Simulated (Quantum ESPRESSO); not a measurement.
# The (100) face of bcc Li (8-atom slab): surface electronic structure, part 5 of 6

How far below the vacuum do the levels of the (100) face of bcc Li (8-atom slab) lie, and where along the normal do they sit?

Quantum ESPRESSO 7.5; DFT, PBEsol, plane waves, ultrasoft GBRV pseudopotentials, scalar-relativistic.

So far, work function, upper face (eV): step 5 (planar potential and vacuum level) 2.97.

### Step 6. Projected DOS and spectra (continued)

The broadened DOS, unweighted empty DOS by E, zero at the Fermi level; read off at these points:

E (eV), broadened DOS, unweighted empty DOS (states/eV/cell) and a bar:
```
    -0.97       0.00 
    -0.87       0.00 
    -0.77       0.01 
    -0.67       0.02 
    -0.57       0.06 
    -0.47       0.16 #
    -0.37       0.36 ##
    -0.27       0.70 ####
    -0.17       1.21 ########
    -0.07       1.89 ############
     0.03       2.65 #################
     0.13       3.39 ######################
     0.23       4.03 ##########################
     0.33       4.47 ############################
     0.43       4.69 ##############################
     0.53       4.69 ##############################
     0.63       4.52 #############################
     0.73       4.26 ###########################
     0.83       4.00 #########################
     0.93       3.81 ########################
     1.03       3.71 ########################
     1.13       3.68 #######################
     1.23       3.63 #######################
     1.33       3.49 ######################
     1.43       3.22 ####################
     1.53       2.85 ##################
     1.63       2.46 ################
     1.73       2.14 ##############
     1.83       1.99 #############
     1.93       2.07 #############
     2.03       2.40 ###############
     2.13       2.94 ###################
     2.23       3.57 #######################
     2.33       4.16 ##########################
     2.43       4.57 #############################
     2.53       4.73 ##############################
     2.63       4.65 #############################
     2.73       4.39 ############################
```

The spectra weight each projected shell by its atomic cross section (Dirac–Hartree–Slater) and angular factor, for unpolarised light with the analyser at 45° from the beam. Broadening, on top of any smearing of the DOS itself: a Gaussian of 0.6 eV and a Lorentzian of 0.05 eV plus 0.03 times the binding energy (full widths), Fermi edge at 77 K. Each atom is damped by exp[−depth/(λ cos θ)], θ = 30° from the normal, λ from the universal curve. Curves are cut 10 eV under the photon energy, above any shell that the free atom's threshold puts out of reach, or at the lower edge of the window: 5.3 eV at 21.2 eV, 5.3 eV at 40.8 eV, 5.3 eV at 600 eV, 5.3 eV at 1486.7 eV and 5.3 eV at 5950 eV. Dipole terms alone, which is rough above 3 keV; no background, satellites or final-state effects.

Share of each shell in the spectrum's area (%), by photon energy:

| shell | 21.2 eV | 40.8 eV | 600 eV | 1486.7 eV | 5950 eV |
| --- | --- | --- | --- | --- | --- |
| Li 2s | 70.5 | 82.9 | 97.9 | 99.0 | 99.7 |
| Li 2p | 29.5 | 17.1 | 2.1 | 1.0 | 0.3 |

Cross sections used, in Mb an electron:

| shell | 21.2 eV | 40.8 eV | 600 eV | 1486.7 eV | 5950 eV |
| --- | --- | --- | --- | --- | --- |
| Li 2s | 0.47 | 0.14 | 1.7e-4 | 1.1e-5 | 1.3e-7 |
| Li 2p | 0.075 | 0.011 | 1.1e-6 | 3.3e-8 | 9.6e-11 |

At the Fermi level the DOS is 4.38 states/eV a cell, and on the broadened curves Li 2p holds 88 % of the total there.

### Step 7. Bands by layer

The bands are solved at chosen points on the fixed potential, and their plane-wave coefficients give each state's share by layer.

The input, bands.in:

```
&control
  calculation = 'bands'
  prefix = 'pes'
  outdir = './tmp'
  pseudo_dir = './pp'
  verbosity = 'high'
/
&system
  ibrav = 0
  nat = 8
  ntyp = 1
  ecutwfc = 40.0
  ecutrho = 200.0
  occupations = 'smearing'
  nbnd = 24
  smearing = 'fd'
  degauss = 0.00367
/
&electrons
  conv_thr = 4.8e-08
  mixing_beta = 0.3
  electron_maxstep = 120
  mixing_mode = 'local-TF'
  diago_full_acc = .true.
/
ATOMIC_SPECIES
Li 6.9400 li_pbesol_v1.4.uspp.F.UPF
CELL_PARAMETERS angstrom
 3.509300040 0.000000000 0.000000000
 0.000000000 3.509300040 0.000000000
 0.000000000 0.000000000 25.282548610
ATOMIC_POSITIONS crystal
Li 1.000000000 1.000000000 0.742707290
Li 0.500000000 0.500000000 0.672128270
Li 1.000000000 1.000000000 0.604578170
Li 0.500000000 0.500000000 0.534700810
Li 1.000000000 1.000000000 0.465299190
Li 0.500000000 0.500000000 0.395421830
Li 1.000000000 1.000000000 0.327871730
Li 0.500000000 0.500000000 0.257292710
K_POINTS crystal
48
 0.50000000 0.50000000 0.00000000 1
 0.47500000 0.47500000 0.00000000 1
 0.45000000 0.45000000 0.00000000 1
 0.42500000 0.42500000 0.00000000 1
 0.40000000 0.40000000 0.00000000 1
 0.37500000 0.37500000 0.00000000 1
 ! [... 40 more points ...]
 0.50000000 0.42857143 0.00000000 1
 0.50000000 0.46428571 0.00000000 1
```

On the command line:

```bash
> OMP_NUM_THREADS=1 mpirun -n 4 pw.x -nk 4 -in bands.in > bands.out
```

Log:

```text
[banner, memory and clock lines left out]
Program PWSCF v.7.5 starts

          URL

     Atomic positions and unit cell read from directory:
     ./tmp/pes.save/

     Message from routine setup:
     using ibrav=0 with symmetry is DISCOURAGED, use correct ibrav instead

     G-vector sticks info

     bravais-lattice index     =            0
     lattice parameter (alat)  =       6.6316  a.u.
     unit-cell volume          =    2101.1568 (a.u.)^3
     number of atoms/cell      =            8
     number of atomic types    =            1
     number of electrons       =        24.00
     number of Kohn-Sham states=           24
     kinetic-energy cutoff     =      40.0000  Ry
     charge density cutoff     =     200.0000  Ry
     Exchange-correlation= SLA  PW   PSX  PSC
                           (   1   4  10   8   0   0   0)

     celldm(1)=   6.631616  celldm(2)=   0.000000  celldm(3)=   0.000000
     celldm(4)=   0.000000  celldm(5)=   0.000000  celldm(6)=   0.000000

     crystal axes: (cart. coord. in units of alat)
               a(1) = (   1.000000   0.000000   0.000000 )
               a(2) = (   0.000000   1.000000   0.000000 )
               a(3) = (   0.000000   0.000000   7.204442 )

     reciprocal axes: (cart. coord. in units 2 pi/alat)
               b(1) = (  1.000000  0.000000  0.000000 )
               b(2) = (  0.000000  1.000000  0.000000 )
               b(3) = (  0.000000  0.000000  0.138803 )

     PseudoPot. # 1 for Li read from file:
     ./pp/li_pbesol_v1.4.uspp.F.UPF
     Pseudo is Ultrasoft, Zval =  3.0
     Generated by new atomic code, or converted to UPF format
     Using radial grid of  751 points,  5 beta functions with:
                l(1) =   0
                l(2) =   0
                l(3) =   0
                l(4) =   1
                l(5) =   1
     Q(r) pseudized with 10 coefficients,  rinner =    1.150   1.150   1.150

     atomic species   valence    mass     pseudopotential
     Li                3.00     6.94000     Li( 1.00)

     16 Sym. Ops., with inversion, found ( 8 have fractional translation)

                                    s                        frac. trans.

      isym =  1     identity

 cryst.   s( 1) = (     1          0          0      )
                  (     0          1          0      )
                  (     0          0          1      )

 cart.    s( 1) = (  1.0000000  0.0000000  0.0000000 )
                  (  0.0000000  1.0000000  0.0000000 )
                  (  0.0000000  0.0000000  1.0000000 )

      isym =  2     180 deg rotation - cart. axis [0,0,1]

 cryst.   s( 2) = (    -1          0          0      )
                  (     0         -1          0      )
                  (     0          0          1      )

 cart.    s( 2) = ( -1.0000000  0.0000000  0.0000000 )
                  (  0.0000000 -1.0000000  0.0000000 )
                  (  0.0000000  0.0000000  1.0000000 )

      isym =  3     180 deg rotation - cart. axis [0,1,0]

 cryst.   s( 3) = (    -1          0          0      )    f =(  0.5000000 )
                  (     0          1          0      )       (  0.5000000 )
                  (     0          0         -1      )       ( -0.0000000 )

 cart.    s( 3) = ( -1.0000000  0.0000000  0.0000000 )    f =(  0.5000000 )
                  (  0.0000000  1.0000000  0.0000000 )       (  0.5000000 )
                  (  0.0000000  0.0000000 -1.0000000 )       ( -0.0000000 )

      isym =  4     180 deg rotation - cart. axis [1,0,0]

 cryst.   s( 4) = (     1          0          0      )    f =(  0.5000000 )
                  (     0         -1          0      )       (  0.5000000 )
                  (     0          0         -1      )       ( -0.0000000 )

 cart.    s( 4) = (  1.0000000  0.0000000  0.0000000 )    f =(  0.5000000 )
                  (  0.0000000 -1.0000000  0.0000000 )       (  0.5000000 )
                  (  0.0000000  0.0000000 -1.0000000 )       ( -0.0000000 )

      isym =  5     180 deg rotation - cart. axis [1,1,0]

 cryst.   s( 5) = (     0          1          0      )    f =(  0.5000000 )
                  (     1          0          0      )       (  0.5000000 )
                  (     0          0         -1      )       ( -0.0000000 )

 cart.    s( 5) = (  0.0000000  1.0000000  0.0000000 )    f =(  0.5000000 )
                  (  1.0000000  0.0000000  0.0000000 )       (  0.5000000 )
                  (  0.0000000  0.0000000 -1.0000000 )       ( -0.0000000 )

      isym =  6     180 deg rotation - cart. axis [1,-1,0]

 cryst.   s( 6) = (     0         -1          0      )    f =(  0.5000000 )
                  (    -1          0          0      )       (  0.5000000 )
                  (     0          0         -1      )       ( -0.0000000 )

 cart.    s( 6) = (  0.0000000 -1.0000000  0.0000000 )    f =(  0.5000000 )
                  ( -1.0000000  0.0000000  0.0000000 )       (  0.5000000 )
                  (  0.0000000  0.0000000 -1.0000000 )       ( -0.0000000 )

      isym =  7      90 deg rotation - cart. axis [0,0,-1]

 cryst.   s( 7) = (     0         -1          0      )
                  (     1          0          0      )
                  (     0          0          1      )

 cart.    s( 7) = (  0.0000000  1.0000000  0.0000000 )
                  ( -1.0000000  0.0000000  0.0000000 )
                  (  0.0000000  0.0000000  1.0000000 )

      isym =  8      90 deg rotation - cart. axis [0,0,1]

 cryst.   s( 8) = (     0          1          0      )
                  (    -1          0          0      )
                  (     0          0          1      )

 cart.    s( 8) = (  0.0000000 -1.0000000  0.0000000 )
                  (  1.0000000  0.0000000  0.0000000 )
                  (  0.0000000  0.0000000  1.0000000 )

      isym =  9     inversion

 cryst.   s( 9) = (    -1          0          0      )    f =(  0.5000000 )
[...]
cart.    s( 9) = ( -1.0000000  0.0000000  0.0000000 )    f =(  0.5000000 )
[...]
isym = 10     inv. 180 deg rotation - cart. axis [0,0,1]

 cryst.   s(10) = (     1          0          0      )    f =(  0.5000000 )
[...]
cart.    s(10) = (  1.0000000  0.0000000  0.0000000 )    f =(  0.5000000 )
[...]
isym = 11     inv. 180 deg rotation - cart. axis [0,1,0]

 cryst.   s(11) = (     1          0          0      )
[...]
cart.    s(11) = (  1.0000000  0.0000000  0.0000000 )
[...]
isym = 12     inv. 180 deg rotation - cart. axis [1,0,0]

 cryst.   s(12) = (    -1          0          0      )
[...]
cart.    s(12) = ( -1.0000000  0.0000000  0.0000000 )
[...]
6        Li     tau(   6) = (  0.5000000  0.5000000  0.3954218  )
         7        Li     tau(   7) = (  1.0000000  1.0000000  0.3278717  )
         8        Li     tau(   8) = (  0.5000000  0.5000000  0.2572927  )

     number of k points=    48  Fermi-Dirac smearing, width (Ry)=  0.0037
                       cart. coord. in units 2pi/alat
        k(    1) = (   0.5000000   0.5000000   0.0000000), wk =   0.0416667
        k(    2) = (   0.4750000   0.4750000   0.0000000), wk =   0.0416667
        k(    3) = (   0.4500000   0.4500000   0.0000000), wk =   0.0416667
        k(    4) = (   0.4250000   0.4250000   0.0000000), wk =   0.0416667
        k(    5) = (   0.4000000   0.4000000   0.0000000), wk =   0.0416667
        k(    6) = (   0.3750000   0.3750000   0.0000000), wk =   0.0416667
        k(    7) = (   0.3500000   0.3500000   0.0000000), wk =   0.0416667
        k(    8) = (   0.3250000   0.3250000   0.0000000), wk =   0.0416667
        k(    9) = (   0.3000000   0.3000000   0.0000000), wk =   0.0416667
        k(   10) = (   0.2750000   0.2750000   0.0000000), wk =   0.0416667
        k(   11) = (   0.2500000   0.2500000   0.0000000), wk =   0.0416667
        k(   12) = (   0.2250000   0.2250000   0.0000000), wk =   0.0416667
        k(   13) = (   0.2000000   0.2000000   0.0000000), wk =   0.0416667
        k(   14) = (   0.1750000   0.1750000   0.0000000), wk =   0.0416667
        k(   15) = (   0.1500000   0.1500000   0.0000000), wk =   0.0416667
        k(   16) = (   0.1250000   0.1250000   0.0000000), wk =   0.0416667
[...]
cryst. coord.
[...]
k(   41) = (   0.5000000   0.2142857   0.0000000), wk =   0.0416667
        k(   42) = (   0.5000000   0.2500000   0.0000000), wk =   0.0416667
        k(   43) = (   0.5000000   0.2857143   0.0000000), wk =   0.0416667
        k(   44) = (   0.5000000   0.3214286   0.0000000), wk =   0.0416667
        k(   45) = (   0.5000000   0.3571429   0.0000000), wk =   0.0416667
        k(   46) = (   0.5000000   0.3928571   0.0000000), wk =   0.0416667
        k(   47) = (   0.5000000   0.4285714   0.0000000), wk =   0.0416667
        k(   48) = (   0.5000000   0.4642857   0.0000000), wk =   0.0416667

     Dense  grid:   100287 G-vectors     FFT dimensions: (  30,  30, 216)

     Smooth grid:    71785 G-vectors     FFT dimensions: (  30,  30, 200)

     Dynamical RAM for                 wfc:       3.29 MB

     Dynamical RAM for     wfc (w. buffer):       3.29 MB

     Dynamical RAM for           str. fact:       1.53 MB

     Dynamical RAM for           local pot:       0.00 MB

     Dynamical RAM for          nlocal pot:       9.86 MB

     Dynamical RAM for                qrad:       0.49 MB

     Dynamical RAM for          rho,v,vnew:       9.04 MB

     Dynamical RAM for           G-vectors:       6.29 MB

     Dynamical RAM for          h,s,v(r/c):       0.11 MB

     Dynamical RAM for          <psi|beta>:       0.03 MB

     Dynamical RAM for                 psi:       6.57 MB

     Dynamical RAM for                hpsi:       6.57 MB

     Dynamical RAM for                spsi:       6.57 MB

     Dynamical RAM for      wfcinit/wfcrot:       6.59 MB

     Dynamical RAM for           addusdens:      24.10 MB

     The potential is recalculated from file :
     ./tmp/pes.save/charge-density

     negative rho (up, down):  1.364E-07 0.000E+00
     Starting wfcs are   40 randomized atomic wfcs

     Band Structure Calculation
     Davidson diagonalization with overlap

     Computing kpt #:     1  of    12 on this pool

     Computing kpt #:     2  of    12 on this pool

     Computing kpt #:     3  of    12 on this pool

     Computing kpt #:     4  of    12 on this pool

     Computing kpt #:     5  of    12 on this pool

     Computing kpt #:     6  of    12 on this pool

     Computing kpt #:     7  of    12 on this pool

     Computing kpt #:     8  of    12 on this pool

     Computing kpt #:     9  of    12 on this pool

     Computing kpt #:    10  of    12 on this pool

     Computing kpt #:    11  of    12 on this pool

     Computing kpt #:    12  of    12 on this pool

     ethr =  2.00E-10,  avg # of iterations = 62.8

     End of band structure calculation

          k = 0.5000 0.5000 0.0000 (  8996 PWs)   bands (ev):

   -47.6119 -47.6119 -46.8709 -46.8709 -46.8628 -46.8628 -46.8473 -46.8473
    -0.4266  -0.4266  -0.0191  -0.0191   0.7227   0.7227   1.7146   1.7146
     2.2235   2.2235   2.2944   2.2944   2.4011   2.4011   2.9242   2.9242

          k = 0.4750 0.4750 0.0000 (  8978 PWs)   bands (ev):

   -47.6119 -47.6119 -46.8709 -46.8709 -46.8628 -46.8628 -46.8473 -46.8473
    -0.5074  -0.4117  -0.1090  -0.0041   0.6087   0.7376   1.5332   1.7294
     2.2450   2.2715   2.2839   2.3368   2.4018   2.5115   2.8476   2.9390

          k = 0.4500 0.4500 0.0000 (  8996 PWs)   bands (ev):

   -47.6120 -47.6120 -46.8710 -46.8710 -46.8630 -46.8627 -46.8474 -46.8474
    -0.7183  -0.3669  -0.3384   0.0406   0.3371   0.7823   1.1875   1.7740
     1.9928   2.2656   2.3098   2.3185   2.6707   2.8013   2.9834   3.0828

          k = 0.4250 0.4250 0.0000 (  8996 PWs)   bands (ev):

   -47.6120 -47.6120 -46.8711 -46.8710 -46.8632 -46.8626 -46.8474 -46.8474
    -1.0021  -0.6387  -0.2923   0.0034   0.1151   0.8136   0.8567   1.6455
     1.8482   2.1737   2.2889   2.2905   3.0574   3.0864   3.2221   3.4912

          k = 0.4000 0.4000 0.0000 (  8992 PWs)   bands (ev):

   -47.6121 -47.6121 -46.8713 -46.8712 -46.8635 -46.8624 -46.8475 -46.8475
    -1.3161  -0.9647  -0.3450  -0.1879   0.2194   0.4444   0.9608   1.2950
     1.9520   1.9626   2.2405   2.3117   3.1608   3.5799   3.6719   3.7443

          k = 0.3750 0.3750 0.0000 (  8976 PWs)   bands (ev):

   -47.6122 -47.6122 -46.8715 -46.8714 -46.8639 -46.8621 -46.8476 -46.8476
[...]
k = 0.3500 0.3500 0.0000 (  8972 PWs)   bands (ev):

[...]
k = 0.3250 0.3250 0.0000 (  8948 PWs)   bands (ev):

[...]
k = 0.3000 0.3000 0.0000 (  8942 PWs)   bands (ev):

[...]
k = 0.2750 0.2750 0.0000 (  8945 PWs)   bands (ev):

[...]
k = 0.2500 0.2500 0.0000 (  8969 PWs)   bands (ev):

[...]
k = 0.2250 0.2250 0.0000 (  8993 PWs)   bands (ev):

[...]
k = 0.2000 0.2000 0.0000 (  8993 PWs)   bands (ev):

[...]
k = 0.1750 0.1750 0.0000 (  9021 PWs)   bands (ev):

[...]
k = 0.1500 0.1500 0.0000 (  9015 PWs)   bands (ev):

[...]
k = 0.1250 0.1250 0.0000 (  9023 PWs)   bands (ev):

[...]
k = 0.5000 0.2143 0.0000 (  8954 PWs)   bands (ev):

[...]
k = 0.5000 0.2500 0.0000 (  8940 PWs)   bands (ev):

[...]
k = 0.5000 0.2857 0.0000 (  8952 PWs)   bands (ev):

[...]
k = 0.5000 0.3214 0.0000 (  8966 PWs)   bands (ev):

[...]
k = 0.5000 0.3571 0.0000 (  8980 PWs)   bands (ev):

[...]
k = 0.5000 0.3929 0.0000 (  8992 PWs)   bands (ev):

[...]
-0.6919  -0.6919  -0.3169  -0.3169   0.3446   0.3446   1.1249   1.1249
     2.3387   2.3387   2.7000   2.7000   2.7545   2.7545   3.0326   3.0326

          k = 0.5000 0.4286 0.0000 (  8996 PWs)   bands (ev):

   -47.6120 -47.6120 -46.8710 -46.8710 -46.8628 -46.8628 -46.8474 -46.8474
    -0.5559  -0.5559  -0.1659  -0.1659   0.5310   0.5310   1.3925   1.3925
     2.3850   2.3850   2.4747   2.4747   2.5231   2.5231   2.8935   2.8935

          k = 0.5000 0.4643 0.0000 (  8976 PWs)   bands (ev):

   -47.6119 -47.6119 -46.8709 -46.8709 -46.8628 -46.8628 -46.8473 -46.8473
    -0.4611  -0.4611  -0.0586  -0.0586   0.6697   0.6697   1.6170   1.6170
     2.2798   2.2798   2.3567   2.3567   2.4227   2.4227   2.8492   2.8492

     XML data file, pseudopotentials, collected wavefunctions

                                        0.00s GPU  (     850 calls)
```

Run time: 60 s. Hardware: 4 MPI ranks of Arm Neoverse V1, shared host.

A(k,E), total over k along the path and E. Zero: Fermi level.

Ten even steps from '_' (0.0 eV⁻¹) to '@' (6.0 eV⁻¹), each cell a mean:
```
****##**--::--**==..------------==..__________..--++++....++
==------====++--__::----::::------++******++++++::______====
..--====--++----..______________..____________________++....
++--::==**--::__..::::......::----==______________..++::++++
**++++++--::..::::____......____..--**..______..==========**
****++::::..::__..::::::..::::::..__==##++++****++**++####**
__::--::..::__::::______..______::::..**####**##**##%%++____
____..--::..--..__::::::::::::::....::::****##@@@@==..______
______..--::::::::..____________::::::--==++++--____________
________::==::::__::--::------::__::::--::__________________
__________..==::--::..______..::--::==..____________________
____________..==----::--::--::--==--..______________________
________________::==++------++==::__________________________
______________________::::::________________________________
____________________________________________________________
____________________________________________________________
____________________________________________________________
____________________________________________________________
____________________________________________________________
____________________________________________________________
____________________________________________________________
____________________________________________________________
```
Columns: k along the path (Å⁻¹) from 0 to 3.06; rows upwards: E (eV) from -7.7 to 2.97.

(Part 5 of 6 ends here.)

[Logs are printed without paths, hosts, clocks, repeated set-up lines and the standing remarks that a program may print on its own settings, such as how far it seeks lower states.]

[Hosts, paths, dates, database ids (printed as entryN), source tags and the programs' standing remarks are cut or masked in the printed files.]

[Maps of the electrostatic potential energy from the unnamed code leave out the sawtooth potential of an applied field or a dipole correction, so their vacuum need not be flat; work functions include it.]
